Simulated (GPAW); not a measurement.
Planning a run of GPAW 26.7.0 on CaMoO4 (I4_1/a). The input:

```python
import json
import numpy as np
from gpaw.mpi import world
from gpaw.response.g0w0 import G0W0

gw = G0W0('full.gpw',
    filename='gw',
    kpts=[0],
    bands=(46, 50),
    ecut=48,
    nbands=117,
    integrate_gamma='WS',
    ppa=True)
gw.calculate()
res = {mode: {k: v for k, v in r.items() if k != 'sigma_eskwn'}
       for mode, r in gw.all_results.items()}

if world.rank == 0:
    with open('result.json', 'w') as f:
        json.dump(res, f, default=lambda x: x.tolist())
```

```sh
mpirun -n 8 gpaw python run.py
```

The stored states that it reads are on a 4×4×4 mesh. Symmetry: I4_1/a, No. 88, tetragonal system. Conventional cell: a = 5.224 Å, b = 5.224 Å, c = 11.428 Å, α = 90.00°, β = 90.00°, γ = 90.00°. Nearest to Ca lie 8 O at 2.44 to 2.47 Å. Nearest to Mo lie 4 O at 1.77 Å. O has 1 Mo at 1.77 Å and 2 Ca at 2.44 to 2.47 Å nearest. Farther neighbours and most contacts between anions are not listed.

How long will it take on 8 MPI ranks of Arm Neoverse V1, shared host, and how much memory?

It took 9 min; on shared hardware allow 4.5 min to 18 min. Peak host memory was 7.2 GiB.

The screening grows as filled bands × empty bands × pairs of k points, times the square of the screening basis for the matrix.

[Paths, hosts, dates, memory and timing lines, banners, echoed tables and standing remarks are left out of the program output.]

[Logs are printed without paths, hosts, clocks, repeated set-up lines and the standing remarks that a program may print on its own settings, such as how far it seeks lower states.]

[Runs of the session that timed out or met a known fault of the program may be left out.]

[Hosts, paths, dates, database ids (printed as entryN), source tags and the programs' standing remarks are cut or masked in the printed files.]
